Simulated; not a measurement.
# Preparing GaP (F-43m) as a host crystal, part 2 of 2

Aim: the runs on the perfect crystal GaP (F-43m) that a defect calculation needs first.

Plane-wave PAW DFT, r2SCAN; relaxation of the host's cell and atoms; PAW set soft_1 (the session's first sound run).

So far. Step 3 (Dielectric tensors of the host): The electronic dielectric tensor is isotropic, 10.68. The static dielectric tensor is isotropic, 12.72.

**5. Defect free supercell at the zone centre**

Level of this step: plane-wave PAW DFT, r2SCAN; single point of the defect-free host, a test of the k-point sampling; PAW set soft_1.

The supercell is run at the zone centre, to see how far that sampling misses the dense mesh.

System of this step: GaP (F-43m). The cell holds 54 atoms: 27 Ga and 27 P. Its edges and angles: a = 11.565 Å, b = 11.565 Å, c = 11.565 Å, α = 60.0°, β = 60.0°, γ = 60.0°.

Contents of pristine.sampling_gamma/input.yaml:

```yaml
crystal:
  lattice:
    - [0.0, 8.1774375, 8.1774375]
    - [8.1774375, 0.0, 8.1774375]
    - [8.1774375, 8.1774375, 0.0]
  atoms:
    - { symbol: Ga, position: [0.0, 0.0, 0.0] }
    - { symbol: P, position: [0.25, 0.25, 0.25] }
    - { symbol: Ga, position: [0.0, 0.0, 0.3333333333] }
    - { symbol: P, position: [0.25, 0.25, 0.5833333333] }
    - { symbol: Ga, position: [0.0, 0.0, 0.6666666667] }
    - { symbol: P, position: [0.25, 0.25, 0.9166666667] }
    - { symbol: Ga, position: [0.0, 0.3333333333, 0.0] }
    - { symbol: P, position: [0.25, 0.5833333333, 0.25] }
    - { symbol: Ga, position: [0.0, 0.3333333333, 0.3333333333] }
    - { symbol: P, position: [0.25, 0.5833333333, 0.5833333333] }
    - { symbol: Ga, position: [0.0, 0.3333333333, 0.6666666667] }
    - { symbol: P, position: [0.25, 0.5833333333, 0.9166666667] }
    - { symbol: Ga, position: [0.0, 0.6666666667, 0.0] }
    - { symbol: P, position: [0.25, 0.9166666667, 0.25] }
    - { symbol: Ga, position: [0.0, 0.6666666667, 0.3333333333] }
    - { symbol: P, position: [0.25, 0.9166666667, 0.5833333333] }
    - { symbol: Ga, position: [0.0, 0.6666666667, 0.6666666667] }
    - { symbol: P, position: [0.25, 0.9166666667, 0.9166666667] }
    - { symbol: Ga, position: [0.3333333333, 0.0, 0.0] }
    - { symbol: P, position: [0.5833333333, 0.25, 0.25] }
    - { symbol: Ga, position: [0.3333333333, 0.0, 0.3333333333] }
    - { symbol: P, position: [0.5833333333, 0.25, 0.5833333333] }
    - { symbol: Ga, position: [0.3333333333, 0.0, 0.6666666667] }
    - { symbol: P, position: [0.5833333333, 0.25, 0.9166666667] }
    - { symbol: Ga, position: [0.3333333333, 0.3333333333, 0.0] }
    - { symbol: P, position: [0.5833333333, 0.5833333333, 0.25] }
    - { symbol: Ga, position: [0.3333333333, 0.3333333333, 0.3333333333] }
    - { symbol: P, position: [0.5833333333, 0.5833333333, 0.5833333333] }
    - { symbol: Ga, position: [0.3333333333, 0.3333333333, 0.6666666667] }
    - { symbol: P, position: [0.5833333333, 0.5833333333, 0.9166666667] }
    - { symbol: Ga, position: [0.3333333333, 0.6666666667, 0.0] }
    - { symbol: P, position: [0.5833333333, 0.9166666667, 0.25] }
    - { symbol: Ga, position: [0.3333333333, 0.6666666667, 0.3333333333] }
    - { symbol: P, position: [0.5833333333, 0.9166666667, 0.5833333333] }
    - { symbol: Ga, position: [0.3333333333, 0.6666666667, 0.6666666667] }
    - { symbol: P, position: [0.5833333333, 0.9166666667, 0.9166666667] }
    - { symbol: Ga, position: [0.6666666667, 0.0, 0.0] }
    - { symbol: P, position: [0.9166666667, 0.25, 0.25] }
    - { symbol: Ga, position: [0.6666666667, 0.0, 0.3333333333] }
    - { symbol: P, position: [0.9166666667, 0.25, 0.5833333333] }
    - { symbol: Ga, position: [0.6666666667, 0.0, 0.6666666667] }
    - { symbol: P, position: [0.9166666667, 0.25, 0.9166666667] }
    - { symbol: Ga, position: [0.6666666667, 0.3333333333, 0.0] }
    - { symbol: P, position: [0.9166666667, 0.5833333333, 0.25] }
    - { symbol: Ga, position: [0.6666666667, 0.3333333333, 0.3333333333] }
    - { symbol: P, position: [0.9166666667, 0.5833333333, 0.5833333333] }
    - { symbol: Ga, position: [0.6666666667, 0.3333333333, 0.6666666667] }
    - { symbol: P, position: [0.9166666667, 0.5833333333, 0.9166666667] }
    - { symbol: Ga, position: [0.6666666667, 0.6666666667, 0.0] }
    - { symbol: P, position: [0.9166666667, 0.9166666667, 0.25] }
    - { symbol: Ga, position: [0.6666666667, 0.6666666667, 0.3333333333] }
    - { symbol: P, position: [0.9166666667, 0.9166666667, 0.5833333333] }
    - { symbol: Ga, position: [0.6666666667, 0.6666666667, 0.6666666667] }
    - { symbol: P, position: [0.9166666667, 0.9166666667, 0.9166666667] }
basis:
  ecutwfc: 500
  xc_grid: 2
hamiltonian:
  xc: r2scan
  pseudopotentials: { kind: paw, paw: { folder: soft_1 } }
kpoints:
  mp_grid: { grid: [1, 1, 1] }
scf:
  occupations: { method: fermi_dirac, width: 0.01 }
  max_iter: 100
  lower_state_search: "off"
checkpoint:
  write: "../pristine.sampling_gamma.run"
  compress: false
  write_wavefunctions: false
  write_every: 100000
```

Launch:

```console
> dft run input.yaml --threads 32 --pin off --max-ram 84787MiB --backend cuda --events-out ev --progress --plain --runs-dir out --max-vram 78GiB
```

Numbers of over 12 decimals in the logs are rounded to 6 here.

What it wrote:

```text
[...]
GPU FFT provider: cuFFT
GPU libraries: cuBLAS 13.8.1, cuFFT 12.4.0, cuSOLVER 12.3.2
[...]
Crystal: 54 atoms, lattice volume = 1093.658 Å³
Basis set: ecut = 500 eV, 27725 PW (Γ), exchange–correlation on 180×180×180 points (8 copies of the dense FFT grid, shifted against one another)
Bands: 297, of which v1, the nominal top of the filled ones, is band 243 counted from 1 (242 counted from 0)
Symmetry: 648 space group operations
[...]
k-points: 1
[...]
GPU buffer pool allocated for 729000 grid points (all kernels)
[...]
SCF iter   1: F=-122846.695817 eV  HF=-122850.954156 eV  |Δ(HF+E_count)|=         —  Δρ=5.49e-2  dr2=2.37e1  dr2_τ=5.97e-1  Hψ=1145
[...]
SCF iter   3: F=-122850.164891 eV  HF=-122850.164910 eV  |Δ(HF+E_count)|=   4.66e-1  Δρ=3.63e-3  dr2=2.19e-1  dr2_τ=3.50e-3  Hψ=370
automatic band count: iteration 3 solves 281 bands in place of 297: the levels show a gap, and the empty bands left out lie too high to hold charge; the band table lists the bands solved (type scf.n_extra_bands for more)
SCF iter   4: F=-122850.183958 eV  HF=-122850.188562 eV  |Δ(HF+E_count)|=   2.37e-2  Δρ=1.80e-3  dr2=1.71e-2  dr2_τ=2.61e-4  Hψ=535
[...]
SCF iter   9: F=-122850.189170 eV  HF=-122850.189170 eV  |Δ(HF+E_count)|=   2.06e-7  Δρ=1.17e-6  dr2=2.51e-8  dr2_τ=2.36e-10  Hψ=753
SCF 1 converged in 9 iterations: F = -122850.189170 eV  dr2 = 2.51e-8
[...]
SCF converged after 9 iterations
Free energy (F): -122850.189170 eV
[...]
Internal energy: -122850.189170 eV  (E = F + TS)
E sigma→0 (E₀):  -122850.189170 eV
Fermi energy:    7.954454 eV
[...]
```

It took 2.1 s on 1 × NVIDIA GB200 with 32 threads of Arm Neoverse V2, shared host; peak memory 1.1 GiB.

**6. Defect free supercell at the quarter point**

The supercell is run at one point off the zone centre, to see how far that sampling misses the dense mesh.

pristine.sampling_quarter/input.yaml, as its differences from pristine.sampling_gamma/input.yaml of step 5:

```diff
@@ -67,3 +67,3 @@
 kpoints:
-  mp_grid: { grid: [1, 1, 1] }
+  mp_grid: { grid: [1, 1, 1], shift: [0.25, 0.25, 0.25] }
 scf:
@@ -73,3 +73,3 @@
 checkpoint:
-  write: "../pristine.sampling_gamma.run"
+  write: "../pristine.sampling_quarter.run"
   compress: false
```

What it wrote:

```text
[...]
GPU FFT provider: cuFFT
GPU libraries: cuBLAS 13.8.1, cuFFT 12.4.0, cuSOLVER 12.3.2
[...]
Crystal: 54 atoms, lattice volume = 1093.658 Å³
Basis set: ecut = 500 eV, 27725 PW (Γ), exchange–correlation on 180×180×180 points (8 copies of the dense FFT grid, shifted against one another)
Bands: 297, of which v1, the nominal top of the filled ones, is band 243 counted from 1 (242 counted from 0)
Symmetry: 162 space group operations
k-points: 1
[...]
GPU buffer pool allocated for 729000 grid points (all kernels)
[...]
SCF iter   1: F=-122854.427003 eV  HF=-122857.483198 eV  |Δ(HF+E_count)|=         —  Δρ=5.22e-2  dr2=2.05e1  dr2_τ=5.16e-1  Hψ=1156
[...]
SCF iter   9: F=-122857.216440 eV  HF=-122857.216440 eV  |Δ(HF+E_count)|=   1.77e-7  Δρ=8.58e-7  dr2=1.29e-8  dr2_τ=1.05e-10  Hψ=910
SCF 1 converged in 9 iterations: F = -122857.216440 eV  dr2 = 1.29e-8
[...]
SCF converged after 9 iterations
Free energy (F): -122857.216440 eV
[...]
Internal energy: -122857.216440 eV  (E = F + TS)
E sigma→0 (E₀):  -122857.216440 eV
Fermi energy:    7.909686 eV
[...]
```

The job ended after 2.1 s (1 × NVIDIA GB200 with 32 threads; peak memory 1.4 GiB).

**7. Results**

| Quantity | Value |
| --- | --- |
| primitive cell vectors, lengths | 3.855, 3.855, 3.855 Å |
| electronic dielectric constant | 10.68 |
| static dielectric constant | 12.72 |
| gap on the k-mesh of the response run (PBEsol) | 1.52 eV |
| energy an atom at the zone centre alone less that on the dense mesh | 0.242 eV |
| energy an atom at one point at (¼, ¼, ¼) less that on the dense mesh | 0.112 eV |

In words: The k-mesh can miss the band edges, so this gap is an upper bound at this level. All at zero temperature.

[Logs are printed without paths, hosts, clocks, repeated set-up lines and the standing remarks that a program may print on its own settings, such as how far it seeks lower states.]

[Hosts, paths, dates, database ids (printed as entryN), source tags and the programs' standing remarks are cut or masked in the printed files.]

[Runs of the host that timed out are not shown.]

[For some hosts the program warned that the k-mesh of the response run may be too coarse for force constants and the static dielectric constant; such warnings are not always shown.]

[The program warned that the k-mesh of a response run behind this text may be too coarse: force constants, and the static dielectric constant and all else formed from them, are not shown converged.]
